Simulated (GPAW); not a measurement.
# Angle-resolved view of monolayer H-TaSe2, part 4 of 4

Aim: the bands that angle-resolved photoemission would see on monolayer H-TaSe2, and the vacuum level. The plain 1×1 cell leaves out the charge-density wave that the real sheet forms. Spin–orbit coupling is left out of the bands unless a step names it.

What experiments report for this system:
- Band energy, second non-dispersive CDW state, below Fermi level: 0.9 eV (ARPES; MBE monolayer on bilayer graphene; Weak non-dispersive feature seen near graphene K point, overlapping graphene pi bands; charge-density-wave phase on a substrate.). “Controlling structure and interfacial interaction of monolayer TaSe2 on bilayer graphene”, 2024, arxiv:2407.19207.
- Band energy, upper non-dispersive band, below Fermi level: 0.3 eV (ARPES; MBE-grown monolayer on bilayer graphene; 10 K; Weak non-dispersive state, seen in the graphene K-point spectrum and overlapping graphene pi bands; charge density wave phase). “Controlling structure and interfacial interaction of monolayer TaSe2 on bilayer graphene”, 2024, pmc:11018566.

GPAW 26.7.0; DFT, LDA, PAW datasets of GPAW, plane waves, scalar-relativistic.

So far, work function, upper face (eV): step 3 (relaxation) 5.61.

### 4. Bands by layer (continued)

States with weight above 0.08 nearest the zero at S of the zone, within the window kept, -5.7 to 4.7 eV (levels that the program groups as degenerate share a row):

```tsv
E (eV)	weight, total	weight, top	weight, middle	spin
-2.48	1.00	0.27	0.13	down
-2.48	1.00	0.27	0.13	up
-1.52	1.00	0.33	0.09	down
-1.52	1.00	0.33	0.09	up
-0.74	1.00	0.36	0.07	down
-0.74	1.00	0.36	0.07	up
-0.33	1.00	0.17	0.39	down
-0.33	1.00	0.17	0.39	up
3.39	1.00	0.04	0.75	down
3.40	1.00	0.04	0.75	up
```

States with weight above 0.08 nearest the zero at Γ of the zone, within the window kept, -5.7 to 4.7 eV (levels that the program groups as degenerate share a row):

```tsv
E (eV)	weight, total	weight, top	weight, middle	spin
-1.87	1.00	0.17	0.41	down
-1.86	1.00	0.17	0.41	up
-1.63	1.00	0.33	0.06	down
-1.63	1.00	0.33	0.06	up
-0.74	1.00	0.26	0.14	down
-0.74	1.00	0.26	0.14	up
-0.72	1.00	0.26	0.14	down
-0.72	1.00	0.26	0.14	up
0.65	1.00	0.25	0.20	down
0.65	1.00	0.25	0.20	up
```

States with weight above 0.08 nearest the zero at N of the zone, within the window kept, -5.7 to 4.7 eV (levels that the program groups as degenerate share a row):

```tsv
E (eV)	weight, total	weight, top	weight, middle	spin
-2.46	1.00	0.27	0.13	down
-2.46	1.00	0.27	0.13	up
-1.53	1.00	0.33	0.09	down
-1.53	1.00	0.33	0.09	up
-0.72	1.00	0.36	0.07	down
-0.72	1.00	0.36	0.07	up
-0.34	1.00	0.17	0.39	down
-0.34	1.00	0.17	0.39	up
3.39	1.00	0.04	0.75	down
3.39	1.00	0.04	0.75	up
```

States with weight above 0.08 nearest the zero at P of the zone, within the window kept, -5.7 to 4.7 eV (levels that the program groups as degenerate share a row):

```tsv
E (eV)	weight, total	weight, top	weight, middle	spin
-2.46	1.00	0.27	0.13	down
-2.46	1.00	0.27	0.13	up
-1.53	1.00	0.33	0.09	down
-1.53	1.00	0.33	0.09	up
-0.72	1.00	0.36	0.07	down
-0.72	1.00	0.36	0.07	up
-0.34	1.00	0.17	0.39	down
-0.34	1.00	0.17	0.39	up
3.39	1.00	0.04	0.75	down
3.39	1.00	0.04	0.75	up
```

The largest force component on a free atom is 0.021 eV/Å, so the atoms are at rest for these settings too. The work function differs by 0.04 eV from that of the relaxation's coarser mesh, a measure of the mesh error. The starting moments died away, so the state found is non-magnetic.

### 5. Other settings

This step: DFT, LDA, PAW datasets of GPAW, plane waves, scalar-relativistic; changed: PW cutoff = 250 (GPAW 26.7.0).

Other settings are tried.

run.py

```python
import json
import numpy as np
from ase import Atoms
from ase.parallel import paropen
from gpaw import GPAW, PW, FermiDirac, Mixer, MixerDif, setup_paths

atoms = Atoms(['Se', 'Ta', 'Se'],
              cell=[[3.388499, -0.008033, 0.0], [1.706327, 2.927531, 0.0], [0.0, 0.0, 18.328388]],
              scaled_positions=[[0.833679, 0.833679, 0.590652], [0.500678, 0.500678, 0.5], [0.833679, 0.833679, 0.409348]],
              pbc=(True, True, True),
              magmoms=[0.0, -0.6, 0.0])
params = dict(mode=PW(250),
              xc='LDA',
              kpts={'size': (10, 10, 1), 'gamma': True},
              occupations=FermiDirac(0.02),
              nbands=-8,
              maxiter=200,
              txt='gs.txt',
              mixer=MixerDif(0.05, 8, 80))
atoms.calc = calc = GPAW(**params)
atoms.get_potential_energy()
ef = calc.get_fermi_level()
nk, ns = len(calc.get_ibz_k_points()), calc.get_number_of_spins()
out = dict(free=atoms.get_potential_energy(force_consistent=True), ef=ef, nel=calc.get_number_of_electrons(), cell=atoms.cell[:], frac=atoms.get_scaled_positions(wrap=False),
           eig=[[calc.get_eigenvalues(k, s) for k in range(nk)] for s in range(ns)], forces=atoms.get_forces(apply_constraint=False), moments=atoms.get_magnetic_moments())
out['v'] = calc.get_electrostatic_potential().mean(axis=(0, 1))
dos = calc.dos(shift_fermi_level=False)
e = ef + np.arange(-30, 12, 0.05)
out['e'], out['dos'] = e - ef, dos.raw_dos(e, width=0.12)
with paropen('out.json', 'w') as f:
    json.dump(out, f, default=lambda a: a.tolist())
```

Launch:

```
OMP_NUM_THREADS=1 mpirun -n 4 gpaw python run.py > run.log
```

The log of the run:

```text
__  _  _
 | _ |_)|_||  |
 |__||  | ||/\| - 26.7.0

units:  Angstrom and eV
cores:  4
OpenMP: True

Versions:

Paths:

Git-hashes:

OMP_NUM_THREADS: 1

Environment variables:
  GPAW_CPUPY:          False
  GPAW_DEBUG:          False
  GPAW_MPI_BACKEND:    cgpaw
  GPAW_MPI_OPTIONS:    None
  GPAW_NO_C_EXTENSION: False
  GPAW_NO_GPU_MPI:     False
  GPAW_TRACE:          False
  GPAW_USE_GPUS:       False

Input parameters:
  mode=PW(ecut=250.0),
  kpts=MonkhorstPack(size=(10, 10, 1), gamma=True),
  maxiter=200,
  mixer=Pulay(name='pulay', nmaxold=8, beta=0.05, weight=80, sigma=0.015, g_ss=None),
  nbands=-8,
  occupations=Occupations(name='fermi-dirac', width=0.02, fixmagmom=False),
  xc=XC(name='LDA')

Diagonalizing LCAO Hamiltonian
Converting LCAO to pw mode

            Se

       Ta

            Se

Atoms  # Å, Bohr magnetons
|   | symbol |        x |        y |         z |    initial magnetic moments |
|---|--------|----------|----------|-----------|-----------------------------|
| 0 |     Se | 4.247449 | 2.433924 | 10.825699 | ( 0.0000,  0.0000,  0.0000) |
| 1 |     Ta | 2.550867 | 1.461728 |  9.164194 | ( 0.0000,  0.0000, -0.6000) |
| 2 |     Se | 4.247449 | 2.433924 |  7.502689 | ( 0.0000,  0.0000,  0.0000) |

Unit cell  # Å
| periodic |        x |         y |         z |   lengths |    angles |
|----------|----------|-----------|-----------|-----------|-----------|
|      yes | 3.388499 | -0.008033 |  0.000000 |  3.388509 | 90.000000 |
|      yes | 1.706327 |  2.927531 |  0.000000 |  3.388508 | 90.000000 |
|      yes | 0.000000 |  0.000000 | 18.328388 | 18.328388 | 59.899831 |

Number of symmetries: 2
Symmetry operations  # r_c * U_cc + t_c -> r_c
|   | kind |            matrix            |
|---|------|------------------------------|
| 0 |  E   |  1, 0, 0,  0, 1, 0,  0, 0, 1 |
| 1 |  σ   |  1, 0, 0,  0, 1, 0,  0, 0,-1 |

BZ-sampling:
  Number of BZ points: 100
  Number of IBZ points: 52

  Monkhorst-Pack size: [10, 10, 1]
  Monkhorst-Pack shift: [0.05, 0.05, 0.0]

K-points  # in reciprocal-cell coordinates
|     |                                coordinates |     weight |
|-----|--------------------------------------------|------------|
|   0 | (  0.00000000,   0.00000000,   0.00000000) | 0.01000000 |
|   1 | (  0.00000000,   0.10000000,   0.00000000) | 0.02000000 |
|   2 | (  0.00000000,   0.20000000,   0.00000000) | 0.02000000 |
|   3 | (  0.00000000,   0.30000000,   0.00000000) | 0.02000000 |
|   4 | (  0.00000000,   0.40000000,   0.00000000) | 0.02000000 |
|   5 | (  0.00000000,   0.50000000,   0.00000000) | 0.01000000 |
|   6 | (  0.10000000,  -0.40000000,   0.00000000) | 0.02000000 |
|   7 | (  0.10000000,  -0.30000000,   0.00000000) | 0.02000000 |
|   8 | (  0.10000000,  -0.20000000,   0.00000000) | 0.02000000 |
|   9 | (  0.10000000,  -0.10000000,   0.00000000) | 0.02000000 |
| ... |                                            |            |
|  51 | (  0.50000000,   0.50000000,   0.00000000) | 0.01000000 |

Plane wave coefficients: 1681
Cutoff: 250.0 eV

Spin-components: 2 (collinear spins)
Bands:           21
Projectors:      16
Spin-degeneracy: 1
Datatype:        complex128

  Storage: CPU
  Wave functions: 58_740_864 bytes (14_685_216 per core)
  Projectors: 32_167_616 bytes (8_041_904 per core)

Parallelization:
  kpt:    4
  domain: 1
  band:   1

Density:
  Valence electrons: 25.0
  Components: 2
  Grid points: [14 14 70]
  Charge: 0.0  # |e|

Potential:
  Grid points: [14 14 70]

species:
  Se:
    name:    Selenium
    Z:       34.0
    valence: 6
    core:    28
    charge:  0.0  # [|e|]
    file:    Se.LDA.gz
    compensation charges:
      type: gauss
      rc: 0.27  # [Å]
      lmax: 2
    cutoffs:
      filter: 1.77  # [Å]
      core: 2.67  # [Å]
    projectors
    | kind |    occ | energy [eV] | rcut [Å] |
    |------|--------|-------------|----------|
    |   4s |  2.000 |     -17.472 |    0.847 |
    |   4p |  4.000 |      -6.656 |    1.005 |
    |    s |        |       9.739 |    0.847 |
    |    p |        |      20.555 |    1.005 |
    |    d |        |       0.000 |    0.847 |

    Using partial waves for Se as LCAO basis

  Ta:
    name:    Tantalum
    Z:       73.0
    valence: 13
    core:    60
    charge:  0.0  # [|e|]
    file:    Ta.LDA.gz
    compensation charges:
      type: gauss
      rc: 0.42  # [Å]
      lmax: 2
    cutoffs:
      filter: 2.36  # [Å]
      core: 3.45  # [Å]
    projectors
    | kind |    occ | energy [eV] | rcut [Å] |
    |------|--------|-------------|----------|
    |   5s |  2.000 |     -72.979 |    1.365 |
    |   6s |  2.000 |      -5.599 |    1.365 |
    |   5p |  6.000 |     -39.590 |    1.349 |
    |   6p |  0.000 |      -1.483 |    1.349 |
    |   5d |  3.000 |      -3.794 |    1.307 |
    |    d |        |      23.417 |    1.307 |

    Using partial waves for Ta as LCAO basis

Reference energy: -555956.666863  # eV

eigensolver:
  PPCG
  Converge bands: occupied
  niter=2

density mixing:
  Pulay-Mixer
  Linear mixing parameters: 0.05
  Old densities: 8
  Fourier metric: weight=80, sigma=0.015

occupation numbers:
  Fermi-Dirac:
    width: 0.0200  # eV

poisson solver:
  ecut: 2000.0  # eV

xc functional:
  name: None

Initialization done in: 1.206 s

convergence criteria:
- Maximum [total energy] change in last 3 cyles: 0.0005 eV / valence electron
- Maximum integral of absolute [dens]ity change: 0.0001 electrons / valence electron
- Maximum integral of absolute [eigenst]ate change: 4e-08 eV^2 / valence electron
maximum number of iterations: 200

SCF iterations
|iter     |     time |      energy | eigst |  dens |  magmom |
|---------|----------|-------------|-------|-------|---------|
|iter:   1|       0s |  -21.687817 | -0.16 |       |  -0.5990|
|iter:   2|       1s |  -21.631935 | -1.93 | -1.11 |  -0.5817|
|iter:   3|       3s |  -21.374556 | -1.65 | -1.14 |  -0.4441|
|iter:   4|       4s |  -21.370489 | -3.16 | -1.42 |  -0.4276|
|iter:   5|       6s |  -21.370262c| -2.55 | -1.45 |  -0.3140|
|iter:   6|       7s |  -21.363515c| -2.84 | -1.70 |  -0.2064|
|iter:   7|       9s |  -21.363732c| -3.61 | -2.13 |  -0.1803|
|iter:   8|      10s |  -21.363993c| -3.82 | -2.30 |  -0.1388|
|iter:   9|      12s |  -21.363719c| -4.61 | -2.53 |  -0.1364|
|iter:  10|      13s |  -21.363758c| -5.62 | -2.76 |  -0.1239|
|iter:  11|      15s |  -21.363771c| -6.06 | -2.91 |  -0.1154|
|iter:  12|      16s |  -21.363758c| -5.99 | -3.05 |  -0.0972|
|iter:  13|      18s |  -21.363710c| -5.96 | -3.24 |  -0.0775|
|iter:  14|      19s |  -21.363742c| -6.55 | -3.34 |  -0.0902|
|iter:  15|      20s |  -21.363639c| -5.61 | -3.26 |  -0.0483|
|iter:  16|      22s |  -21.363633c| -6.95 | -3.60 |  -0.0454|
|iter:  17|      23s |  -21.363632c| -7.81c| -3.60 |  -0.0453|
|iter:  18|      24s |  -21.363645c| -7.33 | -3.60 |  -0.0510|
|iter:  19|      26s |  -21.363601c| -6.06 | -3.56 |  -0.0246|
|iter:  20|      27s |  -21.363599c| -7.43c| -3.94 |  -0.0229|
|iter:  21|      29s |  -21.363596c| -7.75c| -3.92 |  -0.0199|
|iter:  22|      30s |  -21.363587c| -6.43 | -3.95 |  -0.0033|
|iter:  23|      31s |  -21.363592c| -6.78 | -4.71c|  -0.0149|
|iter:  24|      33s |  -21.363589c| -7.71c| -4.31c|  -0.0108|

Converged in 24 steps
SCF loop duration: 34.599 s (1.442 s/step)
Energy contributions relative to reference atoms: (reference = -555956.666863)

Energy contributions:
  Kinetic:          31.360488
  Coulomb:         -31.131432
  Zero:             -0.130795
  External:          0.000000
  Xc:              -21.458997
  Entropy:          -0.005704
  Spinorbit:         0.000000
  ----------------------------
  Free energy:     -21.366441
  Extrapolated:    -21.363589

dipole moment: (16.281758, 9.329968, 0.000125)  # |e|*Ang

Total magnetic moment: (0.000000, 0.000000, -0.010758)

Local magnetic moments
|        x |        y |         z |
|----------|----------|-----------|
| 0.000000 | 0.000000 | -0.000557 |  # Se   0
| 0.000000 | 0.000000 | -0.005120 |  # Ta   1
| 0.000000 | 0.000000 | -0.000557 |  # Se   2

Fermi level: -1.117
Eigenvalues  # (at kpt = [0.000, 0.000, 0.000])
| band index |      eig [eV] | occ [0-1] |      eig [eV] | occ [0-1] |
|------------|---------------|-----------|---------------|-----------|
|          0 |       -68.825 |     1.000 |       -68.827 |     1.000 |
|        ... |               |           |               |           |
|          4 |       -15.337 |     1.000 |       -15.339 |     1.000 |
|          5 |       -14.053 |     1.000 |       -14.054 |     1.000 |
|          6 |        -6.696 |     1.000 |        -6.699 |     1.000 |
|          7 |        -3.006 |     1.000 |        -3.010 |     1.000 |
|          8 |        -2.987 |     1.000 |        -2.991 |     1.000 |
|          9 |        -2.749 |     1.000 |        -2.751 |     1.000 |
|         10 |        -1.859 |     1.000 |        -1.861 |     1.000 |
|         11 |        -1.835 |     1.000 |        -1.837 |     1.000 |
|         12 |        -0.462 |     0.000 |        -0.466 |     0.000 |
|         13 |         2.348 |     0.000 |         2.346 |     0.000 |
|         14 |         2.348 |     0.000 |         2.346 |     0.000 |
|         15 |         2.455 |     0.000 |         2.452 |     0.000 |
|         16 |         2.481 |     0.000 |         2.478 |     0.000 |
|         17 |         3.287 |     0.000 |         3.285 |     0.000 |
|         18 |         4.251 |     0.000 |         4.250 |     0.000 |
|         19 |         4.281 |     0.000 |         4.280 |     0.000 |
|         20 |         5.221 |     0.000 |         5.220 |     0.000 |

No gap
No difference between direct/indirect transitions

Forces  # eV/Ang
|        x |        y |        z |
|----------|----------|----------|
|  0.00589 |  0.00337 | -0.01393 |  # Se   0
| -0.01176 | -0.00674 |  0.00000 |  # Ta   1
|  0.00589 |  0.00337 |  0.01393 |  # Se   2

Force computation time: 0.103  # s
```

Elapsed: 38 s, on 4 MPI ranks of Arm Neoverse V1, shared host.

The run finished with changed settings (PW cutoff = 250); it serves as a test.

The two runs compared:

```tsv
quantity	this run	sound run	difference
free energy (eV)	-21.366	-21.598	0.231
Fermi energy (eV)	-1.1168	-1.1188	0.00198
absolute magnetization (μB)	0.0062337	0.0033531	0.00288
work function, upper face (eV)	5.6565	5.6545	0.00200
work function, lower face (eV)	5.6565	5.6545	0.00200
DOS at the Fermi level (states/eV/cell)	3.021	3.017	0.00400
```

The two runs differ clearly in the free energy: -21.4 eV against -21.6 eV.

### 6. What came out

```yaml
work_function: 5.65 eV
```

What this shows: The Fermi level of monolayer H-TaSe2 lies 5.65 eV below the vacuum. No difference from the measured values is worked out, since they weren't matched one to one with these outputs. This material forms a charge-density wave below an ordering temperature, which the 1×1 cell can't hold. Runs of this task that aren't shown: a run on the same cell and settings as one shown (GPAW). Small or evenly spaced maxima in the DOS and spectra can be ripples of the k-mesh. Spin–orbit coupling is left out, which matters for the heavy atoms here.

[Logs are printed without paths, hosts, clocks, repeated set-up lines and the standing remarks that a program may print on its own settings, such as how far it seeks lower states.]

[Hosts, paths, dates, database ids (printed as entryN), source tags and the programs' standing remarks are cut or masked in the printed files.]

[Maps of the electrostatic potential energy from the unnamed code leave out the sawtooth potential of an applied field or a dipole correction, so their vacuum need not be flat; work functions include it.]
